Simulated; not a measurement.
**WS2: second-harmonic generation and kin**

How strongly does WS2 double the frequency of light?

Main program and level: unnamed code; DFT, PBE, plane-wave PAW, default files, scalar-relativistic, independent-particle optical response without local fields.

## Step 1: Starting point

The cell holds 3 atoms: 1 W and 2 S. Its edges and angles: a = 3.180 Å, b = 3.180 Å, c = 30.050 Å, α = 90.0°, β = 90.0°, γ = 120.0°. It derives from WS2. One layer cut from layered WS2. Vacuum lies along c. The height across the vacuum is the one that the program set for its solve, not the one typed.

## Step 2: Relaxation

Spectra hang on bond lengths, so the cell is first brought to its minimum.

This step: DFT, PBE, plane-wave PAW, default files, scalar-relativistic, relaxation.

Input file input.yaml:

```yaml
crystal:
  lattice:
    - [3.18, 0.0, 0.0]
    - [-1.59, 2.75396078, 0.0]
    - [0.0, 0.0, 19.125]
  atoms:
    - { symbol: W, position: [0.0, 0.0, 0.5] }
    - { symbol: S, position: [0.33333333, 0.66666667, 0.41830065] }
    - { symbol: S, position: [0.33333333, 0.66666667, 0.58169935] }
  periodic: [true, true, false]
kpoints:
  mp_grid: { grid: [10, 10, 1] }
scf:
  occupations: { method: fermi_dirac, width: 0.05 }
hamiltonian:
  xc: pbe
  pseudopotentials: { kind: paw }
output:
  forces: true
  stress: true
relax:
  f_tol: 0.02
  max_steps: 50
  cell: {}
```

On the command line:

```
> dft run input.yaml --threads 4 --pin off --max-ram 8192MiB --backend cpu --events-out ev --progress --plain --runs-dir out
```

Numbers of over 12 decimals in the logs are rounded to 6 here.

Log:

```text
[...]
F+E_penalty+E_count = -12191.43706019 eV   max|allowed force component| = 3.194e-5 eV/Å   (the final SCF, on the basis selected at the relaxed cell)
  cell:  # Å, volume = 264.3896 Å³
    - [3.187386, 0.0, 0.0]
    - [-1.593693, 2.760357, 0.0]
    - [0.0, 0.0, 30.050000275]
  atoms:
    - { symbol: W, position: [4.1119371588776426e-18, 5.345518265181901e-17, 0.318220] }
    - { symbol: S, position: [0.333333, 0.666667, 0.265935] }
    - { symbol: S, position: [0.333333, 0.666667, 0.370504] }
[key lines of the parts left out:]
SCF converged after 6 iterations
Free energy (F): -12191.437060 eV
Fermi energy:    -4.763579 eV
P = ½ c Tr σ = 0.0020 N/m
```

It took 6.5 s on 4 threads of Arm Neoverse V2, shared host; peak memory 0.49 GiB; 24 s of CPU time.

With the open boundary the program solves in a cell lengthened to 30.1 Å along the normal; volumes below are of that cell.

Step by step:

| step | energy less that of the first step (eV) | largest force component (eV/Å) | volume (Å³) |
| --- | --- | --- | --- |
| 1 | 0.0000 | 0.2233 | 263.17 |
| 2 | -0.0024 | 0.1015 | 264.03 |
| 3 | -0.0030 | 0.0029 | 264.62 |
| 4 | -0.0030 | 0.0000 | 264.39 |
| 5* | -0.0030 | 0.0000 | 264.39 |

Relaxation steps marked * repeat the geometry before them on a plane-wave basis chosen anew for their cell, so energy and pressure can jump there.

The run keeps the 12 symmetry operations that it works with, so distortions that break them were not tested.

| cell as run | before | after | change |
| --- | --- | --- | --- |
| a (Å) | 3.180 | 3.187 | +0.2 % |
| b (Å) | 3.180 | 3.187 | +0.2 % |

The relaxed structure:

```cif
data_structure
_symmetry_space_group_name_H-M 'P 1'
_symmetry_Int_Tables_number 1
_cell_length_a 3.1874
_cell_length_b 3.1874
_cell_length_c 30.0500
_cell_angle_alpha 90.000
_cell_angle_beta 90.000
_cell_angle_gamma 120.000
_cell_volume 264.39
loop_
_atom_site_label
_atom_site_type_symbol
_atom_site_fract_x
_atom_site_fract_y
_atom_site_fract_z
_atom_site_occupancy
W1 W 0.00000 0.00000 0.31822 1
S2 S 0.33333 0.66667 0.26593 1
S3 S 0.33333 0.66667 0.37050 1
```

The relaxation ends with a largest force component of 3.2e-5 eV/Å.

## Step 3: Ground state and bands

The self-consistent density comes first; it also tells whether there is a gap, which decides the occupations and the need for a Drude term.

This step: DFT, PBE, plane-wave PAW, default files, scalar-relativistic, ground state.

Input file input.yaml:

```yaml
crystal:
  lattice:
    - [3.1873855034, 0.0, 0.0]
    - [-1.5936927517, 2.7603568176, 0.0]
    - [0.0, 0.0, 18.14]
  atoms:
    - { symbol: W, position: [0.0, 0.0, 0.5] }
    - { symbol: S, position: [0.3333333333, 0.6666666667, 0.4133872889] }
    - { symbol: S, position: [0.3333333333, 0.6666666667, 0.5866127111] }
kpoints:
  mp_grid: { grid: [10, 10, 1] }
  band_path:
    path:
      - [0.0, 0.0, 0.0]
      - [0.5, 0.0, 0.0]
      - [0.33333333, 0.33333333, 0.0]
      - [0.0, 0.0, 0.0]
    npoints: 20
scf:
  occupations: { method: fermi_dirac, width: 0.05 }
  n_extra_bands: 7
hamiltonian:
  xc: pbe
  pseudopotentials: { kind: paw }
output:
  forces: true
  stress: true
  populations: true
  write_bands: true
  write_density: true
  write_potential: true
  elf: true
  volumetric_format: npy
```

Log:

```text
[...]
Crystal: 3 atoms, lattice volume = 159.602 Å³
Basis set: ecut = 420 eV, 3145 PW (Γ), exchange–correlation on 48×48×250 points (8 copies of the dense FFT grid, shifted against one another)
Bands: 20, of which v1, the nominal top of the filled ones, is band 13 counted from 1 (12 counted from 0)
[...]
k-points: 14 of 100 (time reversal used)
[...]
SCF 1 converged in 8 iterations: F = -12191.437062 eV  dr2 = 3.97e-10
[...]
SCF converged after 8 iterations
[...]
Free energy (F): -12191.437062 eV
[...]
Fermi energy:    0.845300 eV
[...]
```

The job ended after 2.9 s (4 threads; peak memory 0.43 GiB).

This step gave:

| Property | Result |
| --- | --- |
| free energy | -12191.4371 eV |
| Fermi energy | 0.8453 eV |
| gap by band count | 2.043 eV |
| electrons | 26 |
| symmetry operations | 12 |
| gap on the k-mesh | 2.043 eV |
| gap on the path | 1.810 eV |
| least direct gap on the path | 1.810 eV |

There is a gap, 1.81 eV on the path.

## Step 4: Spectrum

The spectrum is a sum over vertical transitions between filled and empty bands at the fixed density, so many empty bands are needed.

This step: DFT, PBE, plane-wave PAW, default files, scalar-relativistic, independent-particle optical response without local fields.

input.yaml, the sections that differ from step 3:

```yaml
kpoints:
  mp_grid: { grid: [10, 10, 1] }
scf:
  occupations: { method: fixed }
output:
  optics:
    e_range: [0, 20]
    de: 0.05
    sigma: 0.1
    nscf_kmesh: { grid: [18, 18, 1] }
    bands: { spectra_wanted_up_to: 20 }
# crystal, hamiltonian: as in step 3
```

Log:

```text
[...]
Crystal: 3 atoms, lattice volume = 159.602 Å³
Basis set: ecut = 420 eV, 3145 PW (Γ)
Bands: 17, of which v1, the nominal top of the filled ones, is band 13 counted from 1 (12 counted from 0)
Symmetry: 12 space group operations
[...]
k-points: 14 of 100 (time reversal used)
[...]
SCF iter   1: F=—  HF=-12191.431204 eV  |F-HF|=—  |Δ(HF+E_count)|=         —  Δρ=3.30e-3  dr2=2.13e-2  ethr=1.77e-3  ⟨swp⟩=6.2  Hψ=1264  notcnv=0  defer=22
[...]
SCF iter   9: F=-12191.437262 eV  HF=-12191.437262 eV  |F-HF|=7.28e-12  |Δ(HF+E_count)|=  2.84e-10  Δρ=5.94e-8  dr2=6.83e-12  ethr=1.00e-12  ⟨swp⟩=6.0  Hψ=1370  notcnv=0
SCF 1 converged in 9 iterations: F = -12191.437262 eV  dr2 = 6.83e-12
[...]
NSCF: frozen V_eff on 37 k-points
[...]
output.optics: what the bands over the 67 summed would add to eps1, eps2 and the energy-loss function is held between a lower and an upper bound (7 Lanczos steps). eps1, eps2 and their loss function (loss_summed_bands) are given on every row as the summed bands alone make them. Along an axis, on a row where the two bounds hold the loss function to about 1 % of the greater of itself and 0.5 % of |1/eps|, its cell (loss_completed) is given, with the completed eps1 and eps2 that it is formed of (a cell that is left empty reads nan in the table and null in the record). The two bounds hold it so along every axis on all 401 rows up to 20.000 eV. [rest of the remark cut]
SCF converged after 9 iterations
Free energy (F): -12191.437262 eV
[...]
Internal energy: -12191.437262 eV  (E = F + TS)
E sigma→0 (E₀):  -12191.437262 eV
Fermi energy:    -0.147917 eV
[...]
--- Band table (eV; the first three rows and the last of 14) ---
  k-point 0: bands = [... 9 lower, -2.2071, -1.7254, -1.7254, -0.1479, 2.7634, 2.7634, 2.9122, 2.9122]
  k-point 1: bands = [... 9 lower, -2.7311, -1.9743, -1.4909, -0.2378, 2.5469, 2.6431, 2.7720, 3.0587]
  k-point 2: bands = [... 9 lower, -2.5069, -2.3724, -1.5885, -0.6513, 2.1791, 2.5107, 2.7861, 3.6727]
  k-point 13: bands = [... 9 lower, -3.9198, -3.4097, -2.3754, -0.2617, 1.8948, 3.2682, 3.7381, 5.2739]
```

Run time: 28 s. Hardware: 4 threads; peak memory 1 GiB.

Reading the cycles: dr2 is the Hartree energy of the density residual (eV), the measure of convergence; HF is the Harris–Foulkes estimate of the energy, which meets the free energy F at convergence.

Numbers from this step:

| Quantity | Value |
| --- | --- |
| static polarisability along x | 6.591 Å |
| onset (0.5 % absorbance, or the direct gap if higher) | 1.810 eV |
| strongest absorbance peak | 3.046 eV |
| peak absorbance | 25.13 % |
| least direct gap on the mesh | 1.810 eV |
| bands summed | 67 |
| spectra valid up to | 26.83 eV |
| program's estimate of the k-sum error in Im epsilon | 0.08 % |
| electrons in the f-sum | 21.86 |

The absorbance of the free sheet, E ∥ x or y has structure finer than the step of the table below, so its rows give means over 1 eV, whole bins alone (the curve runs from 0 to 20 eV). Peaks (eV: height): 3.0: 25.1, 4.2: 19.2, 5.7: 17.9, 6.6: 18.7, 7.3: 17.1, 10.2: 14.6, 11.2: 16.6.

Absorbance of the free sheet, E ∥ x or y against photon energy; means over each step:

| photon energy (eV) | absorbance of the free sheet, E ∥ x or y (%) |
| --- | --- |
| 1 | 0 |
| 2 | 2.92 |
| 3 | 16.3 |
| 4 | 14.1 |
| 5 | 16.1 |
| 6 | 15.0 |
| 7 | 15.6 |
| 8 | 9.86 |
| 9 | 9.75 |
| 10 | 12.2 |
| 11 | 13.4 |
| 12 | 11.3 |
| 13 | 10.3 |
| 14 | 8.18 |
| 15 | 6.56 |
| 16 | 5.98 |
| 17 | 3.96 |
| 18 | 3.28 |
| 19 | 2.06 |

## Step 5: Second-order susceptibility

The static χ(2) follows from first-order wave functions by the 2n+1 theorem, local fields included.

This step: DFT, PBE, plane-wave PAW, default files, scalar-relativistic, static second-order response by perturbation theory.

input.yaml, the sections that differ from step 4:

```yaml
crystal:
  lattice:
    - [3.1873855034, 0.0, 0.0]
    - [-1.5936927517, 2.7603568176, 0.0]
    - [0.0, 0.0, 18.14]
  atoms:
    - { symbol: W, position: [0.0, 0.0, 0.5] }
    - { symbol: S, position: [0.3333333333, 0.6666666667, 0.4133872889] }
    - { symbol: S, position: [0.3333333333, 0.6666666667, 0.5866127111] }
  periodic: [true, true, false]
dielectric:
  raman: true
# kpoints, scf, hamiltonian: as in step 4
# output: removed
```

Log:

```text
[...]
Crystal: 3 atoms, lattice volume = 264.694 Å³
Basis set: ecut = 420 eV, 5249 PW (Γ), exchange–correlation on 48×48×432 points (8 copies of the dense FFT grid, shifted against one another)
Bands: 17, of which v1, the nominal top of the filled ones, is band 13 counted from 1 (12 counted from 0)
[...]
k-points: 31 of 100 (irreducible under 2 space group operations, time reversal used)
[...]
SCF 1 converged in 9 iterations: F = -12191.437060 eV  dr2 = 6.76e-12
[...]
DFPT response loops at Γ: preconditioner auto → none (the input reference at scf.mixing.eps_inf says where Resta's filter doesn't serve); β = 0.50; Broyden in place of MSR1
[...]
Bands: 14, of which v1, the nominal top of the filled ones, is band 13 counted from 1 (12 counted from 0)
k-points: 171
[...]
SCF 1 converged in 5 iterations: F = -12191.430330 eV  dr2 = 6.00e-11
[...]
SCF converged after 9 iterations
Free energy (F): -12191.437060 eV
[...]
Fermi energy:    -5.756798 eV
[...]
ε∞ (high-frequency dielectric tensor):
[...]
α∞ (the layer's polarisability for a field applied outside it; Å, Gaussian; ε∞ is over the cell's 30.085 Å):
[...]
solved inside a basis spanned on kpoints, on 18×18×2 k-points transformed towards the longest dipole: ε∞ is read to err by 1.1e-2, Z* by 1.5e-2 e (field_mesh: kpoints solves on kpoints); Z* is corrected for what the basis lacks
[...]
```

The job ended after 6.6 min (4 threads; peak memory 2.5 GiB; 26 min of CPU time).

Read-outs, printed or worked out from the files:

```
largest chi(2) component at low energy : 19.85 nm pm/V
```

Static second-order susceptibility; symmetry ties some of these components together, cell value times cell height. Chi2, by row:

| component | χ(2) (nm·pm/V) |
| --- | --- |
| xxy | 19.85 |
| yyy | -19.85 |

## Step 6: Results

| Quantity | Value |
| --- | --- |
| gap on the path | 1.81 eV |
| least direct gap on the path | 1.81 eV |
| static polarisability along x | 6.59 Å |
| onset (0.5 % absorbance, or the direct gap if higher) | 1.81 eV |
| strongest absorbance peak | 3.05 eV |
| peak absorbance | 25.1 % |
| largest chi(2) component at low energy (second-order susceptibility) | 19.9 nm pm/V |

In words: The largest component at low energy is 19.9 nm pm/V. In the base spectrum excitons and phonon-assisted transitions are missing, and so are local fields; PBE gaps are as a rule too small, which pulls the onset down and the polarisability up. In the base run ε includes the program's bounded estimate of what the bands above those summed add. Spin-orbit coupling is left out although heavy atoms are present. In the base run the cell is 18.1 Å high, and the in-plane polarisability is (ε − 1) times that height over 4π; a run in another cell uses its own height.

[Logs are printed without paths, hosts, clocks, repeated set-up lines and the standing remarks that a program may print on its own settings, such as how far it seeks lower states.]

[Hosts, paths, dates, database ids (printed as entryN), source tags and the programs' standing remarks are cut or masked in the printed files.]
